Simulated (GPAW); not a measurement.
# SiC (Moissanite 3C): accuracy against cost in an optics calculation

Aim: the local-field cutoff that the static response and the spectrum of SiC (Moissanite 3C) need.

Main program and level: GPAW 26.7.0; DFT, PBE, plane-wave PAW (GPAW data sets), scalar-relativistic, RPA, optical limit.

Most raw output is cut from this account.

**1. Set-up**

The structure is cubic, space group F-43m (No. 216). Conventional cell: a = 4.358 Å, b = 4.358 Å, c = 4.358 Å, α = 90.00°, β = 90.00°, γ = 90.00°. Nearest to Si lie 4 C at 1.89 Å. Nearest to C lie 4 Si at 1.89 Å. Farther neighbours are not listed.

As a file:

```cif
data_structure
_symmetry_space_group_name_H-M 'P 1'
_symmetry_Int_Tables_number 1
_cell_length_a 3.0816
_cell_length_b 3.0816
_cell_length_c 3.0816
_cell_angle_alpha 60.000
_cell_angle_beta 60.000
_cell_angle_gamma 60.000
_cell_volume 20.69
loop_
_atom_site_label
_atom_site_type_symbol
_atom_site_fract_x
_atom_site_fract_y
_atom_site_fract_z
_atom_site_occupancy
Si1 Si 0.00000 0.00000 0.00000 1
C2 C 0.75000 0.75000 0.75000 1
```

**2. Ground state**

First the ground state: is it a metal or has it a gap?

Contents of gs.py:

```python
from ase import Atoms
from ase.dft.bandgap import bandgap
from gpaw import GPAW, PW, FermiDirac

atoms = Atoms(['Si', 'C'],
              cell=[[0.000000000000, 2.179000000000, 2.179000000000],
                    [2.179000000000, 0.000000000000, 2.179000000000],
                    [2.179000000000, 2.179000000000, 0.000000000000]],
              scaled_positions=[[0.000000000000, 0.000000000000, 0.000000000000],
                                [0.750000000000, 0.750000000000, 0.750000000000]],
              pbc=[True, True, True])
atoms.calc = GPAW(mode=PW(550), xc='PBE', kpts={'size': (9, 9, 9), 'gamma': True},
                  occupations=FermiDirac(0.05), maxiter=150, txt='gs.txt')
print('energy (eV)', atoms.get_potential_energy())
print('Fermi level (eV)', atoms.calc.get_fermi_level())
print('valence electrons', atoms.calc.get_number_of_electrons())
print('gap (eV)', bandgap(atoms.calc, output=None)[0])
print('direct gap (eV)', bandgap(atoms.calc, direct=True, output=None)[0])
atoms.calc.write('gs.gpw')
```

Launch:

```console
OMP_NUM_THREADS=1 python gs.py
```

It took 5.4 s on 1 thread of Arm Neoverse V1, shared host; peak memory 0.12 GiB.

There is a gap, 1.50 eV on this mesh (points off the mesh can give less), so no carriers' term is needed.

**3. Bands for the response**

The response needs many more empty bands than the density does.

Contents of nscf.py:

```python
from ase.dft.bandgap import bandgap
from gpaw import GPAW, FermiDirac

calc = GPAW('gs.gpw').fixed_density(kpts={'size': (16, 16, 16), 'gamma': True}, nbands=25, convergence={'bands': 19},
                                    occupations=FermiDirac(0.001), txt='nscf.txt')
print('gap (eV)', bandgap(calc, output=None)[0])
print('direct gap (eV)', bandgap(calc, direct=True, output=None)[0])
print('top band over the Fermi level (eV)', min(calc.get_eigenvalues(kpt=k)[18] for k in range(len(calc.get_ibz_k_points()))) - calc.get_fermi_level())
calc.write('full.gpw', mode='all')
```

Launch:

```console
OMP_NUM_THREADS=1 python nscf.py
```

Wall time 39 s (1 thread); peak memory 0.18 GiB.

**4. Dielectric function, RPA**

Local fields let the induced charge screen the field inside the cell, which as a rule lowers ε, most along directions where the density is uneven.

Contents of df.py:

```python
from gpaw.response.df import DielectricFunction

df = DielectricFunction('full.gpw', frequencies={'type': 'nonlinear', 'domega0': 0.03, 'omega2': 8},
                        ecut=70,
                        eta=0.12,
                        nbands=19,
                        txt='df.txt')
for direction in ['x']:
    df.get_dielectric_function(xc='RPA', direction=direction, filename=f'df_{direction}.csv')
```

Launch:

```console
OMP_NUM_THREADS=1 python df.py
```

The job ended after 6.3 s (1 thread; peak memory 0.21 GiB).

The Im ε, E ∥ x has structure finer than the step of the table below, so its rows give means over 0.25 eV, whole bins alone (the curve runs from 0 to 14.0 eV). Peaks (eV: height): 6.930: 21.0, 8.269: 13.7.

Values under the direct gap are tails of Lorentzian lines. The Im ε, E ∥ x by photon energy; means over each step:

photon energy (eV), Im ε, E ∥ x and a bar:
```
     0.25        0.0 
     0.50        0.0 
     0.75        0.0 
     1.00        0.0 
     1.25        0.0 
     1.50        0.0 
     1.75        0.1 
     2.00        0.1 
     2.25        0.1 
     2.50        0.1 
     2.75        0.1 
     3.00        0.1 
     3.25        0.1 
     3.50        0.2 
     3.75        0.2 
     4.00        0.3 
     4.25        0.5 #
     4.50        1.0 #
     4.75        1.9 ###
     5.00        2.6 ####
     5.25        4.1 ######
     5.50        5.4 ########
     5.75        6.8 ##########
     6.00        8.8 #############
     6.25       10.4 ################
     6.50       15.7 ########################
     6.75       19.5 ##############################
     7.00       19.6 ##############################
     7.25       12.0 ##################
     7.50        9.7 ###############
     7.75       10.5 ################
     8.00       10.1 ###############
     8.25       13.0 ####################
     8.50       10.9 #################
     8.75        9.2 ##############
     9.00        9.2 ##############
     9.25        8.3 #############
     9.50        7.9 ############
     9.75        6.9 ##########
    10.00        6.3 ##########
    10.25        6.0 #########
    10.50        4.6 #######
    10.75        3.8 ######
    11.00        3.2 #####
    11.25        3.0 #####
    11.50        3.6 ######
    11.75        3.8 ######
    12.00        3.4 #####
    12.25        2.5 ####
    12.50        2.3 ###
    12.75        2.3 ###
    13.00        2.0 ###
    13.25        1.9 ###
    13.50        1.9 ###
    13.75        1.8 ###
```

**5. Local-field cutoff**

This series holds local fields. The dielectric matrix grows with this cutoff, and its cost grows faster.

df.py: that of step 4 with these lines changed.

```diff
@@ -3,3 +3,3 @@
 df = DielectricFunction('full.gpw', frequencies={'type': 'nonlinear', 'domega0': 0.03, 'omega2': 8},
-                        ecut=70,
+                        ecut=20,
                         eta=0.12,
```

The other runs of the series differ from it in this setting alone.

```tsv
local-field cutoff	electronic dielectric constant ε∞, mean over x, y and z (by symmetry where fewer were run)	against the last (%)	main peak (eV)	curve against the last (%)	time	memory (GiB)
20 eV	7.109	+9.52	6.88	14.1	45 s	0.2
35 eV	6.719	+3.51	6.88	6.2	45 s	0.2
50 eV	6.719	+3.51	6.88	6.2	45 s	0.2
70 eV	6.63	+2.14	6.91	3.5	45 s	0.21
90 eV	6.544	+0.81	6.93	1.4	46 s	0.25
110 eV	6.507	+0.24	6.94	0.4	46 s	0.27
140 eV	6.504	+0.20	6.94	0.3	46 s	0.29
180 eV	6.494	+0.04	6.94	0.1	49 s	0.48
230 eV	6.491	+0.00	6.94	0.0	55 s	0.82
```

The curve's departure is the area between Im ε of a run and of the last, over the area under the last, as far as both reach. Times are for 1 thread of Arm Neoverse V1, shared host, the bands' step included.

The Im ε has structure finer than the step of the table below, so its rows give means over 0.25 eV, whole bins alone (the curve runs from 0 to 14.0 eV). Peaks (eV: height): 20 eV 6.875: 22.7, 8.269: 16.1; 90 eV 6.930: 20.4, 8.269: 13.6; 230 eV 6.930: 20.0, 8.269: 13.4.

The runs together. Im ε against photon energy; means over each step:

```tsv
photon energy (eV)	20 eV	90 eV	230 eV
0.25	0.00699	0.00607	0.00598
0.50	0.0141	0.0122	0.0121
0.75	0.0214	0.0186	0.0183
1.00	0.0292	0.0253	0.0250
1.25	0.0375	0.0325	0.0320
1.50	0.0465	0.0403	0.0397
1.75	0.0565	0.0489	0.0482
2.00	0.0678	0.0586	0.0578
2.25	0.0808	0.0697	0.0687
2.50	0.0959	0.0827	0.0815
2.75	0.114	0.0983	0.0969
3.00	0.137	0.117	0.116
3.25	0.165	0.142	0.139
3.50	0.203	0.174	0.171
3.75	0.258	0.219	0.216
4.00	0.344	0.291	0.287
4.25	0.521	0.440	0.434
4.50	1.13	0.948	0.937
4.75	2.17	1.82	1.80
5.00	3.09	2.55	2.52
5.25	4.88	3.97	3.92
5.50	6.39	5.25	5.18
5.75	8.08	6.54	6.43
6.00	10.4	8.41	8.25
6.25	12.5	9.86	9.63
6.50	18.4	14.8	14.4
6.75	21.7	18.6	18.0
7.00	20.7	19.4	19.1
7.25	12.4	12.1	12.0
7.50	10.6	9.58	9.46
7.75	11.9	10.3	10.2
8.00	11.7	9.89	9.72
8.25	15.2	12.9	12.7
8.50	11.9	11.0	11.0
8.75	10.3	9.22	9.19
9.00	9.95	9.22	9.22
9.25	8.72	8.42	8.44
9.50	8.08	7.95	7.97
9.75	6.80	6.94	6.99
10.00	6.19	6.36	6.39
10.25	5.65	6.15	6.22
10.50	4.11	4.65	4.72
10.75	3.53	3.86	3.91
11.00	2.96	3.22	3.25
11.25	2.94	2.98	2.99
11.50	3.61	3.63	3.65
11.75	3.63	3.83	3.87
12.00	3.02	3.49	3.56
12.25	2.22	2.55	2.59
12.50	2.09	2.30	2.32
12.75	2.05	2.29	2.32
13.00	1.79	2.02	2.04
13.25	1.73	1.93	1.95
13.50	1.73	1.91	1.94
13.75	1.65	1.85	1.88
```

From 90 eV on, the result stays within 1 % of the last run, at 83 % of its time. The whole curve is within 5 % from 70 eV on. The first run holds no local fields at all, since the cutoff lies under the shortest reciprocal vector.

**6. Results**

| Property | Result |
| --- | --- |
| local-field cutoff | 90 eV (6.544, 46 s) |

Settings that hold the static response within 1 %: local-field cutoff: 90 eV. The cheapest run is off by 9.5 %. For the whole curve within 5 %: local-field cutoff: 70 eV. The other settings weren't varied here. Convergence concerns the numerics only. Excitons and phonon-assisted transitions are missing; PBE gaps are as a rule too small, which pulls the onset down and ε∞ up. The sum runs over mesh points, so small or evenly spaced maxima can still be ripples of the mesh.

[Machine, clock and banner lines and Python warnings are left out of the logs.]

[Logs are printed without paths, hosts, clocks, repeated set-up lines and the standing remarks that a program may print on its own settings, such as how far it seeks lower states.]

[Hosts, paths, dates, database ids (printed as entryN), source tags and the programs' standing remarks are cut or masked in the printed files.]
